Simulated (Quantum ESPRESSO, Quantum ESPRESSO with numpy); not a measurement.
**What limits the mobility in MgSe**

Wanted: Fröhlich constants, polaron energies and a first estimate of mobilities in MgSe.

Method: DFT PBEsol, scalar-relativistic, plane waves, PseudoDojo norm-conserving pseudopotentials, in Quantum ESPRESSO 7.5.

The database entry behind the starting cell differs from later determinations by our own check (0.1 to 0.3 % short, probably kX units), so it need not match the best structure at ambient conditions.

## 1. Starting point

The structure is cubic, space group Fm-3m (No. 225). The conventional cell has a = 5.451 Å, b = 5.451 Å, c = 5.451 Å, α = 90.00°, β = 90.00°, γ = 90.00°. Nearest to Mg lie 6 Se at 2.73 Å. Nearest to Se lie 6 Mg at 2.73 Å. Farther neighbours and most contacts between anions are not listed.

Structure file:

```cif
data_structure
_symmetry_space_group_name_H-M 'Fm-3m'
_symmetry_Int_Tables_number 225
_cell_length_a 5.4510
_cell_length_b 5.4510
_cell_length_c 5.4510
_cell_angle_alpha 90.000
_cell_angle_beta 90.000
_cell_angle_gamma 90.000
_cell_volume 161.97
loop_
_atom_site_label
_atom_site_type_symbol
_atom_site_symmetry_multiplicity
_atom_site_Wyckoff_symbol
_atom_site_fract_x
_atom_site_fract_y
_atom_site_fract_z
_atom_site_occupancy
Mg1 Mg 4 a 0.00000 0.00000 0.00000 1
Se1 Se 4 b 0.50000 0.00000 0.00000 1
```

## 2. Ground state

The self-consistent density of the unstrained cell, on which its band runs build.

Input file scf.in:

```
&CONTROL
  calculation = 'scf'
  prefix      = 'x'
  outdir      = './tmp'
  pseudo_dir  = './pseudo'
  tprnfor     = .true.
  tstress     = .true.
/
&SYSTEM
  ibrav       = 0
  nat         = 2
  ntyp        = 2
  ecutwfc     = 86.0
  occupations = 'fixed'
  nbnd        = 15
/
&ELECTRONS
  conv_thr         = 1.0d-12
  mixing_beta      = 0.7
  electron_maxstep = 100
/
ATOMIC_SPECIES
 Mg     24.3050  Mg.upf
 Se     78.9710  Se.upf
CELL_PARAMETERS angstrom
     0.000000000    2.725500000    2.725500000
     2.725500000    0.000000000    2.725500000
     2.725500000    2.725500000    0.000000000
ATOMIC_POSITIONS crystal
 Mg     0.000000000   0.000000000   0.000000000
 Se     0.500000000   0.500000000   0.500000000
K_POINTS automatic
 8 8 8 0 0 0
```

On the command line:

```sh
OMP_NUM_THREADS=1 mpirun -n 4 pw.x -nk 4 -in scf.in > scf.out
```

Log:

```text
Program PWSCF v.7.5

     This program is part of the open-source Quantum ESPRESSO suite
     for quantum simulation of materials; please cite
         "P. Giannozzi et al., J. Phys.:Condens. Matter 21 395502 (2009);
         "P. Giannozzi et al., J. Phys.:Condens. Matter 29 465901 (2017);
         "P. Giannozzi et al., J. Chem. Phys. 152 154105 (2020);
     in publications or presentations arising from this work. More details at

     Message from routine setup:
[...]
Total force =     0.000000     Total SCF correction =     0.000000

     Computing stress (Cartesian axis) and pressure

          total   stress  (Ry/bohr**3)                   (kbar)     P=       -0.05
  -0.00000036  -0.00000000  -0.00000000           -0.05       -0.00       -0.00
  -0.00000000  -0.00000036  -0.00000000           -0.00       -0.05       -0.00
  -0.00000000  -0.00000000  -0.00000036           -0.00       -0.00       -0.05

     Writing all to output data dir ./tmp/x.save/ :
     XML data file, charge density, pseudopotentials, collected wavefunctions

   JOB DONE.
[key lines of the parts left out:]
!    total energy              =    -361.01515143 Ry
convergence has been achieved in  11 iterations
```

Run time: 5.9 s. Hardware: 4 MPI ranks of Intel Xeon 6975P-C (Granite Rapids), shared host; peak memory 0.08 GiB; 23 s of CPU time.

Numbers from this step:

| Quantity | Value |
| --- | --- |
| free energy | -4911.8614 eV |
| energy per atom | -2455.9307 eV |
| volume per atom | 20.25 Å³ |
| pressure | -0.005 GPa |
| gap on the ground-state mesh | 1.773 eV |

At this level the gap is 1.77 eV on the k-mesh of the self-consistent run, which can miss the band edges.

## 3. Effective masses

The curvature is taken from levels at small steps around each extremum, in 13 directions and at two step lengths.

Input file bands.in:

```
&CONTROL
  verbosity = 'high'
  calculation = 'bands'
  prefix      = 'x'
  outdir      = './tmp'
  pseudo_dir  = './pseudo'
/
&SYSTEM
  nbnd = 21
  ibrav       = 0
  nat         = 2
  ntyp        = 2
  ecutwfc     = 86.0
  occupations = 'fixed'
/
&ELECTRONS
  diago_full_acc = .true.
  diago_thr_init = 1.0d-9
  conv_thr         = 1.0d-12
  mixing_beta      = 0.7
  electron_maxstep = 100
/
ATOMIC_SPECIES
 Mg     24.3050  Mg.upf
 Se     78.9710  Se.upf
CELL_PARAMETERS angstrom
     0.000000000    2.725500000    2.725500000
     2.725500000    0.000000000    2.725500000
     2.725500000    2.725500000    0.000000000
ATOMIC_POSITIONS crystal
 Mg     0.000000000   0.000000000   0.000000000
 Se     0.500000000   0.500000000   0.500000000
K_POINTS crystal
 159
   0.000000000 -0.500000000 -0.500000000 1
   0.000000000 -0.482648928 -0.482648928 1
   0.017351072 -0.500000000 -0.482648928 1
   0.017351072 -0.482648928 -0.500000000 1
   0.012269061 -0.487730939 -0.475461879 1
  -0.012269061 -0.487730939 -0.500000000 1
   0.012269061 -0.475461879 -0.487730939 1
  -0.012269061 -0.500000000 -0.487730939 1
      [... 151 more points cut here ...]
```

On the command line:

```sh
OMP_NUM_THREADS=1 mpirun -n 4 pw.x -nk 4 -in bands.in > bands.out
```

Log:

```text
[banner, memory and clock lines left out]
Program PWSCF v.7.5

     Atomic positions and unit cell read from directory:
     ./tmp/x.save/

     Message from routine setup:
     using ibrav=0 with symmetry is DISCOURAGED, use correct ibrav instead

     G-vector sticks info

     bravais-lattice index     =            0
     lattice parameter (alat)  =       7.2838  a.u.
     unit-cell volume          =     273.2531 (a.u.)^3
     number of atoms/cell      =            2
     number of atomic types    =            2
     number of electrons       =        26.00
[...]
20.0752  20.0752  20.7187  24.0140  24.0140

          k =-0.7071 0.0245-0.0000 (  3692 PWs)   bands (ev):

[...]
19.8815  20.1046  20.9290  23.9082  23.9844

          k =-0.7071-0.0000 0.0245 (  3692 PWs)   bands (ev):

[...]
19.8815  20.1046  20.9290  23.9082  23.9844

     [... levels at further points cut ...]
          k = 0.0106-0.0106-0.0106 (  3695 PWs)   bands (ev):

   -67.0332 -38.3375 -38.3375 -38.3294 -38.3294 -38.3294 -33.9751 -33.9751
   -33.9751  -4.9902   7.9541   7.9793   7.9793  10.5001  15.3506  15.3655
    15.3655  17.9610  17.9610  18.8186  19.1761

     XML data file, pseudopotentials, collected wavefunctions
```

The job ended after 14 s (4 MPI ranks; peak memory 0.08 GiB; 54 s of CPU time).

Numbers from this step:

| Item | Value |
| --- | --- |
| gap | 1.773 eV |
| least direct gap at the extrema | 2.495 eV |

Principal masses from central differences at 0.008 and 0.03 1/Å; none where several bands meet, where no mass tensor could be fitted or where the gap at the point is too small for a parabola; 0.04 and 0.08 1/Å away from Γ, extrapolated to zero step, since the plane-wave count jumps with k. Band extrema:

| band | point | k1 | k2 | k3 | valleys in the zone | degeneracy | E - E_VBM (eV) | direct gap there (eV) | m1 (m_e) | m2 (m_e) | m3 (m_e) | DOS mass of one valley (m_e) | conductivity mass (m_e) | non-parabolicity (1/eV) |
| --- | --- | --- | --- | --- | --- | --- | --- | --- | --- | --- | --- | --- | --- | --- |
| conduction | X | 0 | -0.5 | -0.5 | 3 | 1 | 1.773 | 3.571 | 0.234 | 0.234 | 0.485 | 0.299 | 0.283 | - |
| conduction | Γ | 0 | 0 | 0 | 1 | 1 | 2.495 | 2.495 | 0.141 | 0.141 | 0.141 | 0.141 | 0.141 | - |
| valence | Γ | 0 | 0 | 0 | 1 | 3 | 0 | 2.495 | - | - | - | - | - | - |

The refined gap is 1.773 eV, within a few meV of the value on the ground-state mesh. The valence top is threefold here, which spin–orbit coupling would split.

## 4. Deformation potentials

Levels of different cells share no zero. Differences between bands need none; single edges are taken against the potential at the nuclei and a deep semicore band.

This step: DFT PBEsol, scalar-relativistic, plane waves, PseudoDojo norm-conserving pseudopotentials (Quantum ESPRESSO with numpy post-processing).

Numbers from this step:

```
bulk modulus                            : 65 GPa
conduction volume potential             : 0.034 eV, from the deepest semicore band
valence volume potential                : 1.608 eV, from the deepest semicore band
C11                                     : 126.9 GPa
C12                                     : 33.9 GPa
C44                                     : 43 GPa
shear deformation potential b           : 1.681 eV (Bir-Pikus, valence band at Γ)
shear deformation potential d           : -5.566 eV (Bir-Pikus, valence band at Γ)
Ξu of the X valleys                     : 4.644 eV, Herring-Vogt Xi_u of that conduction valley
effective acoustic potentials           : 3.16, 7.33 eV, electrons and holes, as the scattering model takes them: the volume part, with a shear part where a uniaxial potential or b and d were obtained; below cubic symmetry the r.m.s. over the strain directions that were run, each counted once
volume deformation potential of the gap : -1.573 eV, dE_gap/dlnV
pressure coefficient of the gap         : 24.2 meV/GPa
```

Central differences at +-0.01; hydro per unit volume strain; trig: xy = yz = xz; mean over a degenerate set; potential at the nuclei: smooth potential under a Gaussian of 0.2 Å, mean over atoms; neither reference gives absolute potentials. Deformation, by row:

| strain | band | point | kx (Å⁻¹) | ky (Å⁻¹) | kz (Å⁻¹) | dE/d(strain), from the electrostatic potential at the nuclei (eV) | the same from the deepest semicore band (eV) | lowest branch less the mean (eV) | highest branch less the mean (eV) |
| --- | --- | --- | --- | --- | --- | --- | --- | --- | --- |
| hydro | conduction | X | -1.153 | 0 | 0 | -1.242 | 0.034 | - | - |
| hydro | valence | Γ | 0 | 0 | 0 | 0.331 | 1.608 | 0 | 0 |
| zz | conduction | X | -1.153 | 0 | 0 | -2.793 | -1.513 | - | - |
| zz | conduction | X | 0 | 0 | -1.153 | 1.851 | 3.13 | - | - |
| zz | valence | Γ | 0 | 0 | 0 | 0.33 | 1.61 | -1.681 | 3.362 |
| trig | conduction | X | -1.153 | 0 | 0 | 0.02 | 0.021 | - | - |
| trig | valence | Γ | 0 | 0 | 0 | 0.012 | 0.013 | -19.28 | 9.641 |

One per cent more volume, by uniform scaling, moves the gap of 1.77 eV by -16 meV.

## 5. Linear response at Γ

Polar scattering is set by the two dielectric constants and the longitudinal optical modes, which linear response at the zone centre gives.

This step: DFT PBEsol, scalar-relativistic, plane waves, PseudoDojo norm-conserving pseudopotentials (Quantum ESPRESSO 7.5).

Input file ph.in:

```
phonons
&INPUTPH
  prefix = 'x'
  outdir = './tmp'
  fildyn = 'g.dyn'
  tr2_ph = 1.0d-16
  epsil  = .true.
/
0.000000000 0.000000000 0.000000000
```

scf.in is that of step 2.

On the command line:

```sh
OMP_NUM_THREADS=1 mpirun -n 4 ph.x -nk 4 -in ph.in > ph.out
```

Log:

```text
[banner, memory and clock lines left out]
Program PHONON v.7.5

     ./tmp/x.save/

     IMPORTANT: XC functional enforced from input :
     Exchange-correlation= PBESOL
                           (   1   4  10   8   0   0   0)
     Any further DFT definition will be discarded
     Please, verify this is what you really want

     G-vector sticks info

     Reading collected, re-writing distributed wavefunctions in ./tmp/

     Number and degeneracy of irreps per q-point
       N         xq(1)         xq(2)         xq(3)   N irreps
[...]
freq (    1) =       0.469323 [THz] =      15.654946 [cm-1]
     freq (    2) =       0.469323 [THz] =      15.654946 [cm-1]
     freq (    3) =       0.469323 [THz] =      15.654946 [cm-1]
     freq (    4) =       5.707973 [THz] =     190.397500 [cm-1]
     freq (    5) =       5.707973 [THz] =     190.397500 [cm-1]
     freq (    6) =       5.707973 [THz] =     190.397500 [cm-1]
 **************************************************************************

     Mode symmetry, O_h (m-3m)  point group:

     freq (   1-   3) =         15.7  [cm-1]   --> T_1u G_15  G_4- I
     freq (   4-   6) =        190.4  [cm-1]   --> T_1u G_15  G_4- I
```

The job ended after 1.7 min (4 MPI ranks; peak memory 0.32 GiB; 6.7 min of CPU time).

This step gave:

```
Γ frequencies : 15.65, 15.65, 15.65, 190.4, 190.4, 190.4 cm⁻¹ (negative: imaginary), no sum rule, no LO-TO term
Γ symmetry    : T_1u G_15 G_4- I, T_1u G_15 G_4- I, T_1u G_15 G_4- I, T_1u G_15 G_4- I, T_1u G_15 G_4- I, T_1u G_15 G_4- I
```

ε∞:

```
6.83 0.00 0.00
0.00 6.83 0.00
0.00 0.00 6.83
```

Born charge (rows field, columns displacement), before the sum rule (e), principal values of the symmetric part by kind of site:

| atom | atoms with these values | low | middle | high | mean |
| --- | --- | --- | --- | --- | --- |
| Mg1 | 1 | 2.44 | 2.44 | 2.44 | 2.44 |
| Se2 | 1 | -2.46 | -2.46 | -2.46 | -2.46 |

In full for Mg1:

```
2.44 0.00 0.00
0.00 2.44 0.00
0.00 0.00 2.44
```

Normalised displacements of the dynamical-matrix file; no sum rule. The modes at Γ (shares of kinetic energy by element, %):

| mode | frequency (cm⁻¹) | symmetry | Mg % | Se % |
| --- | --- | --- | --- | --- |
| 1 | 15.7 | T_1u G_15 G_4- I | 23 | 77 |
| 2 | 15.7 | T_1u G_15 G_4- I | 23 | 77 |
| 3 | 15.7 | T_1u G_15 G_4- I | 23 | 77 |
| 4 | 190.4 | T_1u G_15 G_4- I | 77 | 23 |
| 5 | 190.4 | T_1u G_15 G_4- I | 77 | 23 |
| 6 | 190.4 | T_1u G_15 G_4- I | 77 | 23 |

Displacements in mode 1 (15.7 cm⁻¹), the largest set to 1:
```
Mg1 -0.98  0.46  0.93
Se2 -1.00  0.46  0.94
```

Displacements in mode 5 (190.4 cm⁻¹), the largest set to 1:
```
Mg1 -0.02 -0.15 -1.00
Se2  0.01  0.04  0.30
```

The three lowest modes stand at up to 16 cm⁻¹ in size, where pure translations would give zero.

## 6. Modes, infrared intensities and the static constant

The dynamical matrix is diagonalised with the sum rule, and the modes' dipoles give the ionic part of the static constant.

Input file dynmat.in:

```
&INPUT
  fildyn = 'g.dyn'
  asr    = 'simple'
  fileig = 'dynmat.eig'
  lperm  = .true.
/
```

On the command line:

```sh
dynmat.x -in dynmat.in > dynmat.out
```

Log:

```text
[banner, memory and clock lines left out]
Program DYNMAT v.7.5

     Reading Dynamical Matrix from file g.dyn
     ...Force constants read
     ...epsilon and Z* read
     A direction for q was not specified:TO-LO splitting will be absent

     Polarizability (A^3 units)
     multiply by 0.339655 for Clausius-Mossotti correction
        18.793720    0.000000   -0.000000
         0.000000   18.793720    0.000000
        -0.000000    0.000000   18.793720

     IR activities are in (D/A)^2/amu units

# mode   [cm-1]    [THz]      IR
    1     -0.00   -0.0000    0.0000
    2     -0.00   -0.0000    0.0000
    3      0.00    0.0000    0.0000
    4    188.82    5.6608    7.4435
    5    188.82    5.6608    7.4435
    6    188.82    5.6608    7.4435

Electronic dielectric permittivity tensor (relative, adimensional)
[...]
... with zone-center polar mode contributions
[...]
0.000000   17.829022   -0.000000
         0.000000   -0.000000   17.829022
```

It took 0.65 s on 1 thread; peak memory 0.32 GiB.

This step gave:

```yaml
frequencies: 0, 0, 0, 188.8, 188.8, 188.8 cm⁻¹
```

Unit eigenvectors of the mass-weighted matrix after the sum rule; no LO-TO term. The modes at Γ (shares of kinetic energy by element, %):

| mode | frequency (cm⁻¹) | symmetry | Mg % | Se % |
| --- | --- | --- | --- | --- |
| 1 | 0.0 | T_1u G_15 G_4- I | 24 | 76 |
| 2 | 0.0 | T_1u G_15 G_4- I | 24 | 76 |
| 3 | 0.0 | T_1u G_15 G_4- I | 24 | 76 |
| 4 | 188.8 | T_1u G_15 G_4- I | 76 | 24 |
| 5 | 188.8 | T_1u G_15 G_4- I | 76 | 24 |
| 6 | 188.8 | T_1u G_15 G_4- I | 76 | 24 |

Displacements in mode 5 (188.8 cm⁻¹), the largest set to 1:
```
Mg1  1.00  0.00  0.00
Se2 -0.31  0.00  0.00
```

Each mode apart, no LO-TO term. Lines of the infrared spectrum (strongest = 100):

| position (cm⁻¹) | lines merged | label | IR intensity, relative |
| --- | --- | --- | --- |
| 189 | 3 | T_1u G_15 G_4- I | 100 |

ε₀ (ions relaxed, fixed cell):

```
17.83  0.00  0.00
 0.00 17.83  0.00
 0.00  0.00 17.83
```

The highest mode in this list at Γ, 188.8 cm⁻¹, is mostly motion of Mg (76 % of the kinetic energy). The infrared spectrum is led by the line at 189 cm⁻¹ (T_1u G_15 G_4- I).

## 7. Zone-centre modes with the field of longitudinal waves

Input file dynmat.in:

```
&INPUT
  fildyn = 'g.dyn'
  asr    = 'simple'
  fileig = 'dynmat.eig'
  q(1)   = 1.0
  q(2)   = 0.0
  q(3)   = 0.0
/
```

On the command line:

```sh
dynmat.x -in dynmat.in > dynmat.out
```

Log:

```text
[banner, memory and clock lines left out]
Program DYNMAT v.7.5

     Reading Dynamical Matrix from file g.dyn
     ...Force constants read
     ...epsilon and Z* read

     Polarizability (A^3 units)
     multiply by 0.339655 for Clausius-Mossotti correction
        18.793720    0.000000   -0.000000
         0.000000   18.793720    0.000000
        -0.000000    0.000000   18.793720

     IR activities are in (D/A)^2/amu units

# mode   [cm-1]    [THz]      IR
    1     -0.00   -0.0000    0.0000
    2     -0.00   -0.0000    0.0000
    3      0.00    0.0000    0.0000
    4    188.82    5.6608    7.4435
    5    188.82    5.6608    7.4435
    6    305.02    9.1443    7.4435
```

Run time: 0.63 s. Hardware: 1 thread; peak memory 0.32 GiB.

Numbers from this step:

```yaml
frequencies: 0, 0, 0, 188.8, 188.8, 305.0 cm⁻¹
```

(Continued in part 2 of 2.)

[Launcher and loader lines and one remark on files are left out of these logs.]

[Logs are printed without paths, hosts, clocks, repeated set-up lines and the standing remarks that a program may print on its own settings, such as how far it seeks lower states.]

[Hosts, paths, dates, database ids (printed as entryN), source tags and the programs' standing remarks are cut or masked in the printed files.]
